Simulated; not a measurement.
# Calculated records

```xyz
20
Lattice="7.082 0.000 0.000 0.000 9.662 0.000 0.000 0.000 6.588" Properties=species:S:1:pos:R:3 pbc="T T T" subject="From HSE06 to G0W0: CaZrS3 (Pnma)" method="G0W0 on HSE06, plane waves, PAW (and 1 further level or step)" program="unnamed code" settings_of_one_run="cutoff 420 eV, 2×2×2 k-mesh, default PAW, empty bands 406, screening cutoff 54 eV, screening contour deformation, QP bands (v4, c4), PAW set soft 2" cost="2 runs, 43 s in all on 1 × NVIDIA GB200 (shared by 2 runs) with 24 threads of Arm Neoverse V2, shared host (the runs of this entry)" notes="In doubt: masses and optical values from hybrid runs of this build are listed as unsure (in some of the runs), which bears on the screening that GW takes from such a start. The cell and positions are those that the Materials Project relaxed with its own functionals (PBE, PBE+U or r2SCAN), kept fixed. Limits: no spin-orbit coupling." hse06_gap_over_mesh_and_listed_points="2.016 eV, direct, at k = Γ" g0w0_hse06_gap_over_all_8_irreducible_mesh_points="2.272 eV, direct, at k = Γ" gw_settings="2×2×2 mesh, 406 empty bands, screening to 54 eV" known_limits="finite bands, screening cutoff and k mesh; no spin-orbit coupling in G0W0"
Ca    0.657    2.416    0.220
Ca    2.884    7.247    3.514
Ca    4.198    2.416    3.074
Ca    6.425    7.247    6.368
Zr    0.000    0.000    3.294
Zr    3.541    0.000    0.000
Zr    3.541    4.831    0.000
Zr    0.000    4.831    3.294
S     1.350    5.450    5.380
S     2.192    4.212    2.086
S     4.891    9.043    4.502
S     5.733    0.619    1.208
S     5.733    4.212    1.208
S     4.891    5.450    4.502
S     2.192    0.619    2.086
S     1.350    9.043    5.380
S     6.838    2.416    4.120
S     3.785    7.247    0.826
S     3.297    2.416    5.761
S     0.244    7.247    2.468
```

[Paths, hosts, dates, memory and timing lines, banners, echoed tables and standing remarks are left out of the program output.]

[Logs are printed without paths, hosts, clocks, repeated set-up lines and the standing remarks that a program may print on its own settings, such as how far it seeks lower states.]

[Runs of the session that timed out or met a known fault of the program may be left out.]

[Cells called generated may have been cut or substituted from an entry of the Crystallography Open Database or the Materials Project.]

[Hosts, paths, dates, database ids (printed as entryN), source tags and the programs' standing remarks are cut or masked in the printed files.]
